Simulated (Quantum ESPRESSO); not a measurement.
# CaMn2As2: orders under volume

Aim: follow moments and order energies of CaMn2As2 with volume.

Main program and level: Quantum ESPRESSO 7.5; PBE; plane waves with GBRV 1.5 PBE potentials, no spin-orbit coupling.

### Step 1. Starting point

Symmetry: P-3m1, No. 164, trigonal system. The conventional cell has a = 4.000 Å, b = 4.000 Å, c = 6.996 Å, α = 90.00°, β = 90.00°, γ = 120.00°. Ca has 6 As at 2.99 Å nearest. Nearest to Mn lie 4 As at 2.41 to 2.44 Å. As has 4 Mn at 2.41 to 2.44 Å and 3 Ca at 2.99 Å nearest. Farther neighbours are not listed.

The cell comes from Materials Project 2023-11-01, a database of computed structures, and need not be the stable phase.

### Step 2. Volume 0.92, ferro ++

All lengths scale alike; the factor is that of the volume. Atoms keep their fractional places. Seeded atoms are those given a starting moment.

pw.in reads:

```
&CONTROL
  calculation = 'scf'
  prefix = 'pwscf'
  outdir = './tmp'
  pseudo_dir = './pseudo'
  disk_io = 'nowf'
  tprnfor = .true.
  tstress = .true.
/
&SYSTEM
  ibrav = 0
  celldm(1) = 8
  nat = 5
  ntyp = 3
  ecutwfc = 40
  ecutrho = 280
  nbnd = 38
  occupations = 'smearing'
  smearing = 'fd'
  degauss = 0.00367493
  nspin = 2
  starting_magnetization(1) = 0
  starting_magnetization(2) = 0.2333
  starting_magnetization(3) = 0
/
&ELECTRONS
  conv_thr = 1d-08
  electron_maxstep = 150
  mixing_beta = 0.3
/
ATOMIC_SPECIES
Ca     40.0780 ca_pbe_v1.uspp.F.UPF
Mn     54.9380 mn_pbe_v1.5.uspp.F.UPF
As     74.9216 as_pbe_v1.uspp.F.UPF
CELL_PARAMETERS alat
   0.9190408431022    0.0000000000000    0.0000000000000
  -0.4595204215641    0.7959127172399    0.0000000000000
   0.0000000000000    0.0000000000000    1.6071599065108
ATOMIC_POSITIONS crystal
Ca      0.0000000000    0.0000000000    0.0000000000
Mn      0.3333333300    0.6666666700    0.6158690000
Mn      0.6666666700    0.3333333300    0.3841310000
As      0.6666666700    0.3333333300    0.7290990000
As      0.3333333300    0.6666666700    0.2709010000
K_POINTS automatic
8 8 4 0 0 0
```

On the command line:

```sh
$ OMP_NUM_THREADS=1 mpirun -n 2 pw.x -nk 2 -in pw.in > pw.out
```

Output:

```text
Program PWSCF v.7.5 starts

     Message from routine setup:
     using ibrav=0 with symmetry is DISCOURAGED, use correct ibrav instead

     K-points division:     npool     =       2
     Subspace diagonalization in iterative solution of the eigenvalue problem:

     bravais-lattice index     =            0
     lattice parameter (alat)  =       8.0000  a.u.
     unit-cell volume          =     601.9069 (a.u.)^3
     number of atoms/cell      =            5
     number of atomic types    =            3
     number of electrons       =        50.00
     number of Kohn-Sham states=           38
     kinetic-energy cutoff     =      40.0000  Ry
     charge density cutoff     =     280.0000  Ry
     scf convergence threshold =      1.0E-08
     mixing beta               =       0.3000
     number of iterations used =            8  plain     mixing
     Exchange-correlation= SLA  PW   PBE  PBE
                           (   1   4   3   4   0   0   0)

     celldm(1)=   8.000000  celldm(2)=   0.000000  celldm(3)=   0.000000
     celldm(4)=   0.000000  celldm(5)=   0.000000  celldm(6)=   0.000000

     crystal axes: (cart. coord. in units of alat)
               a(1) = (   0.919041   0.000000   0.000000 )
               a(2) = (  -0.459520   0.795913   0.000000 )
               a(3) = (   0.000000   0.000000   1.607160 )

     reciprocal axes: (cart. coord. in units 2 pi/alat)
               b(1) = (  1.088091  0.628210 -0.000000 )
               b(2) = (  0.000000  1.256419  0.000000 )
               b(3) = (  0.000000 -0.000000  0.622216 )

     PseudoPot. # 1 for Ca read from file:
     ca_pbe_v1.uspp.F.UPF
     Pseudo is Ultrasoft + core correction, Zval = 10.0

     PseudoPot. # 2 for Mn read from file:
     mn_pbe_v1.5.uspp.F.UPF
     Pseudo is Ultrasoft + core correction, Zval = 15.0

     PseudoPot. # 3 for As read from file:
     as_pbe_v1.uspp.F.UPF
     Pseudo is Ultrasoft + core correction, Zval =  5.0

     atomic species   valence    mass     pseudopotential
     Ca               10.00    40.07800     Ca( 1.00)
     Mn               15.00    54.93800     Mn( 1.00)
     As                5.00    74.92160     As( 1.00)

     Starting magnetic structure
     atomic species   magnetization
     Ca              0.000
     Mn              0.233
     As              0.000

     12 Sym. Ops., with inversion, found

   Cartesian axes

     site n.     atom                  positions (alat units)
         1        Ca     tau(   1) = (   0.0000000   0.0000000   0.0000000  )
         2        Mn     tau(   2) = (  -0.0000000   0.5306085   0.9898000  )
         3        Mn     tau(   3) = (   0.4595204   0.2653042   0.6173599  )
         4        As     tau(   4) = (   0.4595204   0.2653042   1.1717787  )
         5        As     tau(   5) = (  -0.0000000   0.5306085   0.4353812  )

     number of k points=    35  Fermi-Dirac smearing, width (Ry)=  0.0037
                       cart. coord. in units 2pi/alat
        k(    1) = (   0.0000000   0.0000000   0.0000000), wk =   0.0039062
        k(    2) = (   0.0000000   0.0000000   0.1555539), wk =   0.0078125
        k(    3) = (   0.0000000   0.0000000  -0.3111078), wk =   0.0039062
        k(    4) = (   0.0000000   0.1570524   0.0000000), wk =   0.0234375
        k(    5) = (   0.0000000   0.1570524   0.1555539), wk =   0.0234375
        [... 30 further k-points ...]

     Dense  grid:    47571 G-vectors     FFT dimensions: (  40,  40,  72)

     Smooth grid:    20589 G-vectors     FFT dimensions: (  30,  30,  54)

     Check: negative core charge=   -0.000021
     Generating pointlists ...
     new r_m :   0.2831 (alat units)  2.2650 (a.u.) for type    1
     new r_m :   0.2287 (alat units)  1.8296 (a.u.) for type    2
     new r_m :   0.2287 (alat units)  1.8296 (a.u.) for type    3

     Initial potential from superposition of free atoms

     starting charge      48.9939, renormalised to      50.0000
     Starting wfcs are   44 randomized atomic wfcs

     Self-consistent Calculation

     iteration #  1     ecut=    40.00 Ry     beta= 0.30
     Davidson diagonalization with overlap
     ethr =  1.00E-02,  avg # of iterations =  3.0

     total energy              =    -577.74729144 Ry
     estimated scf accuracy    <       1.27124080 Ry

     total magnetization       =     4.94 Bohr mag/cell
     absolute magnetization    =     5.34 Bohr mag/cell

     iteration #  2     ecut=    40.00 Ry     beta= 0.30
     Davidson diagonalization with overlap
     ethr =  2.54E-03,  avg # of iterations =  2.2

     total energy              =    -577.85535848 Ry
     estimated scf accuracy    <       1.11065759 Ry

     total magnetization       =     4.75 Bohr mag/cell
     absolute magnetization    =     5.44 Bohr mag/cell

     [... further iterations left out ...]

     iteration # 13     ecut=    40.00 Ry     beta= 0.30
     Davidson diagonalization with overlap
     ethr =  5.10E-10,  avg # of iterations =  2.0

     total energy              =    -578.04539500 Ry
     estimated scf accuracy    <       0.00000003 Ry

     total magnetization       =     4.52 Bohr mag/cell
     absolute magnetization    =     5.11 Bohr mag/cell

     iteration # 14     ecut=    40.00 Ry     beta= 0.30
     Davidson diagonalization with overlap
     ethr =  5.65E-11,  avg # of iterations =  3.8

     Magnetic moment per site  (integrated on atomic sphere of radius R)
     atom   1 (R=0.283)  charge=  8.3840  magn= -0.0080
     atom   2 (R=0.229)  charge= 13.0261  magn=  2.1931
     atom   3 (R=0.229)  charge= 13.0261  magn=  2.1931
     atom   4 (R=0.229)  charge=  2.5519  magn= -0.0809
     atom   5 (R=0.229)  charge=  2.5519  magn= -0.0809

     End of self-consistent calculation

     [... lines left out ...]
     the Fermi energy is    10.9139 ev

!    total energy              =    -578.04539506 Ry
     estimated scf accuracy    <          3.1E-09 Ry
     smearing contrib. (-TS)   =      -0.00190029 Ry
     internal energy E=F+TS    =    -578.04349477 Ry

     The total energy is F=E-TS. E is the sum of the following terms:
     one-electron contribution =    -340.17926023 Ry
     hartree contribution      =     189.02683172 Ry
     xc contribution           =    -128.64119758 Ry
     ewald contribution        =    -298.24986868 Ry

     total magnetization       =     4.52 Bohr mag/cell
     absolute magnetization    =     5.11 Bohr mag/cell

     convergence has been achieved in  14 iterations

     Forces acting on atoms (cartesian axes, Ry/au):

     atom    1 type  1   force =    -0.00000000    0.00000000    0.00000000
     atom    2 type  2   force =     0.00000000    0.00000000    0.00158660
     atom    3 type  2   force =     0.00000000    0.00000000   -0.00158660
     atom    4 type  3   force =    -0.00000000   -0.00000000    0.01611801
     atom    5 type  3   force =     0.00000000   -0.00000000   -0.01611801

     Total force =     0.022904     Total SCF correction =     0.000148

     Computing stress (Cartesian axis) and pressure

          total   stress  (Ry/bohr**3)                   (kbar)     P=       67.46
   0.00042990   0.00000000   0.00000000           63.24        0.00        0.00
   0.00000000   0.00042990   0.00000000            0.00       63.24        0.00
   0.00000000   0.00000000   0.00051586            0.00        0.00       75.89

=------------------------------------------------------------------------------=
   JOB DONE.
=------------------------------------------------------------------------------=
```

Run time: 54 s. Hardware: 2 MPI ranks of Intel Xeon 6975P-C (Granite Rapids), shared host; peak memory 0.43 GiB; 1.8 min of CPU time.

Spin moment in the atom's sphere by atom:

```tsv
atom	spin moment in the atom's sphere (μB)
Ca1	-0.01
Mn2	2.19
Mn3	2.19
As4	-0.08
As5	-0.08
```

This step gave:

| Quantity | Value |
| --- | --- |
| smearing term TS | 0.02585 eV |
| pressure | 6.745 GPa |
| magnetization | 4.517 μB |
| absolute magnetization | 5.109 μB |
| final state | ferromagnetic |

### Step 3. Volume 0.92, antiferro +-

pw.in: that of step 2 with these lines changed.

```diff
@@ -13,6 +13,6 @@
   nat = 5
-  ntyp = 3
+  ntyp = 4
   ecutwfc = 40
   ecutrho = 280
-  nbnd = 38
+  nbnd = 34
   occupations = 'smearing'
@@ -23,3 +23,4 @@
   starting_magnetization(2) = 0.2333
-  starting_magnetization(3) = 0
+  starting_magnetization(3) = -0.2333
+  starting_magnetization(4) = 0
 /
@@ -32,3 +33,4 @@
 Ca     40.0780 ca_pbe_v1.uspp.F.UPF
-Mn     54.9380 mn_pbe_v1.5.uspp.F.UPF
+Mn1    54.9380 mn_pbe_v1.5.uspp.F.UPF
+Mn2    54.9380 mn_pbe_v1.5.uspp.F.UPF
 As     74.9216 as_pbe_v1.uspp.F.UPF
@@ -40,4 +42,4 @@
 Ca      0.0000000000    0.0000000000    0.0000000000
-Mn      0.3333333300    0.6666666700    0.6158690000
-Mn      0.6666666700    0.3333333300    0.3841310000
+Mn1     0.3333333300    0.6666666700    0.6158690000
+Mn2     0.6666666700    0.3333333300    0.3841310000
 As      0.6666666700    0.3333333300    0.7290990000
```

Output:

```text
     [... lines left out ...]
Program PWSCF v.7.5 starts
     [... lines left out ...]
     number of atoms/cell      =            5
     [... lines left out ...]
     number of electrons       =        50.00
     number of Kohn-Sham states=           34
     kinetic-energy cutoff     =      40.0000  Ry
     charge density cutoff     =     280.0000  Ry
     scf convergence threshold =      1.0E-08
     [... lines left out ...]
      6 Sym. Ops. (no inversion) found
     [... lines left out ...]
     number of k points=    35  Fermi-Dirac smearing, width (Ry)=  0.0037
     [... lines left out ...]
     iteration # 14     ecut=    40.00 Ry     beta= 0.30
     [... lines left out ...]
     Magnetic moment per site  (integrated on atomic sphere of radius R)
     atom   1 (R=0.283)  charge=  8.3800  magn= -0.0000
     atom   2 (R=0.229)  charge= 13.0105  magn=  2.8218
     atom   3 (R=0.229)  charge= 13.0105  magn= -2.8218
     atom   4 (R=0.229)  charge=  2.5777  magn= -0.0174
     atom   5 (R=0.229)  charge=  2.5777  magn=  0.0174
     [... lines left out ...]
     the Fermi energy is    11.1280 ev
!    total energy              =    -578.05883924 Ry
     estimated scf accuracy    <          2.4E-09 Ry
     smearing contrib. (-TS)   =      -0.00188838 Ry
     [... lines left out ...]
     total magnetization       =    -0.00 Bohr mag/cell
     absolute magnetization    =     6.59 Bohr mag/cell
     convergence has been achieved in  14 iterations
     [... lines left out ...]
     Total force =     0.039100     Total SCF correction =     0.000185
     [... lines left out ...]
          total   stress  (Ry/bohr**3)                   (kbar)     P=      118.51
     [... lines left out ...]
```

Run time: 51 s. Hardware: 2 MPI ranks; peak memory 0.42 GiB; 1.7 min of CPU time.

Spin moment in the atom's sphere by atom:

```tsv
atom	spin moment in the atom's sphere (μB)
Ca1	0.00
Mn2	2.82
Mn3	-2.82
As4	-0.02
As5	0.02
```

This step gave:

```
smearing term TS       : 0.02569 eV
pressure               : 11.85 GPa
magnetization          : 0 μB
absolute magnetization : 6.589 μB
final state            : antiferromagnetic
```

### Step 4. Volume 0.92, no spin polarisation

pw.in: that of step 3 with these lines changed.

```diff
@@ -13,3 +13,3 @@
   nat = 5
-  ntyp = 4
+  ntyp = 3
   ecutwfc = 40
@@ -20,7 +20,2 @@
   degauss = 0.00367493
-  nspin = 2
-  starting_magnetization(1) = 0
-  starting_magnetization(2) = 0.2333
-  starting_magnetization(3) = -0.2333
-  starting_magnetization(4) = 0
 /
@@ -33,4 +28,3 @@
 Ca     40.0780 ca_pbe_v1.uspp.F.UPF
-Mn1    54.9380 mn_pbe_v1.5.uspp.F.UPF
-Mn2    54.9380 mn_pbe_v1.5.uspp.F.UPF
+Mn     54.9380 mn_pbe_v1.5.uspp.F.UPF
 As     74.9216 as_pbe_v1.uspp.F.UPF
@@ -42,4 +36,4 @@
 Ca      0.0000000000    0.0000000000    0.0000000000
-Mn1     0.3333333300    0.6666666700    0.6158690000
-Mn2     0.6666666700    0.3333333300    0.3841310000
+Mn      0.3333333300    0.6666666700    0.6158690000
+Mn      0.6666666700    0.3333333300    0.3841310000
 As      0.6666666700    0.3333333300    0.7290990000
```

Output:

```text
     [... lines left out ...]
Program PWSCF v.7.5 starts
     [... lines left out ...]
     number of atoms/cell      =            5
     [... lines left out ...]
     number of electrons       =        50.00
     number of Kohn-Sham states=           34
     kinetic-energy cutoff     =      40.0000  Ry
     charge density cutoff     =     280.0000  Ry
     scf convergence threshold =      1.0E-08
     [... lines left out ...]
     12 Sym. Ops., with inversion, found
     [... lines left out ...]
     number of k points=    35  Fermi-Dirac smearing, width (Ry)=  0.0037
     [... lines left out ...]
     iteration # 12     ecut=    40.00 Ry     beta= 0.30
     [... lines left out ...]
     the Fermi energy is    10.8066 ev
!    total energy              =    -577.99721802 Ry
     estimated scf accuracy    <          3.7E-09 Ry
     smearing contrib. (-TS)   =      -0.00508919 Ry
     [... lines left out ...]
     convergence has been achieved in  12 iterations
     [... lines left out ...]
     Total force =     0.040164     Total SCF correction =     0.000174
     [... lines left out ...]
          total   stress  (Ry/bohr**3)                   (kbar)     P=       10.13
     [... lines left out ...]
```

Run time: 26 s. Hardware: 2 MPI ranks; peak memory 0.35 GiB.

Read from the output:

- smearing term TS: 0.06924 eV
- pressure: 1.013 GPa
- final state: non-magnetic (no spin polarisation)

### Step 5. Volume 1.08, ferro ++

pw.in: that of step 4 with these lines changed.

```diff
@@ -16,3 +16,3 @@
   ecutrho = 280
-  nbnd = 34
+  nbnd = 38
   occupations = 'smearing'
@@ -20,2 +20,6 @@
   degauss = 0.00367493
+  nspin = 2
+  starting_magnetization(1) = 0
+  starting_magnetization(2) = 0.2333
+  starting_magnetization(3) = 0
 /
@@ -31,5 +35,5 @@
 CELL_PARAMETERS alat
-   0.9190408431022    0.0000000000000    0.0000000000000
-  -0.4595204215641    0.7959127172399    0.0000000000000
-   0.0000000000000    0.0000000000000    1.6071599065108
+   0.9694977116873    0.0000000000000    0.0000000000000
+  -0.4847488558554    0.8396096472283    0.0000000000000
+   0.0000000000000    0.0000000000000    1.6953956544709
 ATOMIC_POSITIONS crystal
```

Output:

```text
     [... lines left out ...]
Program PWSCF v.7.5 starts
     [... lines left out ...]
     number of atoms/cell      =            5
     [... lines left out ...]
     number of electrons       =        50.00
     number of Kohn-Sham states=           38
     kinetic-energy cutoff     =      40.0000  Ry
     charge density cutoff     =     280.0000  Ry
     scf convergence threshold =      1.0E-08
     [... lines left out ...]
     12 Sym. Ops., with inversion, found
     [... lines left out ...]
     number of k points=    35  Fermi-Dirac smearing, width (Ry)=  0.0037
     [... lines left out ...]
     iteration # 14     ecut=    40.00 Ry     beta= 0.30
     [... lines left out ...]
     Magnetic moment per site  (integrated on atomic sphere of radius R)
     atom   1 (R=0.299)  charge=  8.4094  magn=  0.0205
     atom   2 (R=0.241)  charge= 13.1628  magn=  2.9323
     atom   3 (R=0.241)  charge= 13.1628  magn=  2.9323
     atom   4 (R=0.241)  charge=  2.8026  magn= -0.0912
     atom   5 (R=0.241)  charge=  2.8026  magn= -0.0912
     [... lines left out ...]
     the Fermi energy is     9.0176 ev
!    total energy              =    -578.04960081 Ry
     estimated scf accuracy    <          3.1E-09 Ry
     smearing contrib. (-TS)   =      -0.00309070 Ry
     [... lines left out ...]
     total magnetization       =     6.22 Bohr mag/cell
     absolute magnetization    =     6.79 Bohr mag/cell
     convergence has been achieved in  14 iterations
     [... lines left out ...]
     Total force =     0.003202     Total SCF correction =     0.000040
     [... lines left out ...]
          total   stress  (Ry/bohr**3)                   (kbar)     P=      -34.48
     [... lines left out ...]
```

Wall time 62 s (2 MPI ranks); peak memory 0.47 GiB; 2.1 min of CPU time.

Read from the output:

* smearing term TS: 0.04205 eV
* pressure: -3.449 GPa
* magnetization: 6.217 μB
* absolute magnetization: 6.79 μB
* final state: ferromagnetic
* largest moment: 2.932 μB

[end of part 1 of 2]

[Logs and program files are shortened in this print: banners, set-up blocks, solver, clock and traceback lines can be left out without a mark of their own.]

[Logs are printed without paths, hosts, clocks, repeated set-up lines and the standing remarks that a program may print on its own settings, such as how far it seeks lower states.]

[Hosts, paths, dates, database ids (printed as entryN), source tags and the programs' standing remarks are cut or masked in the printed files.]

[Where a cell is said to come from a database of computed structures, the database is the Materials Project.]
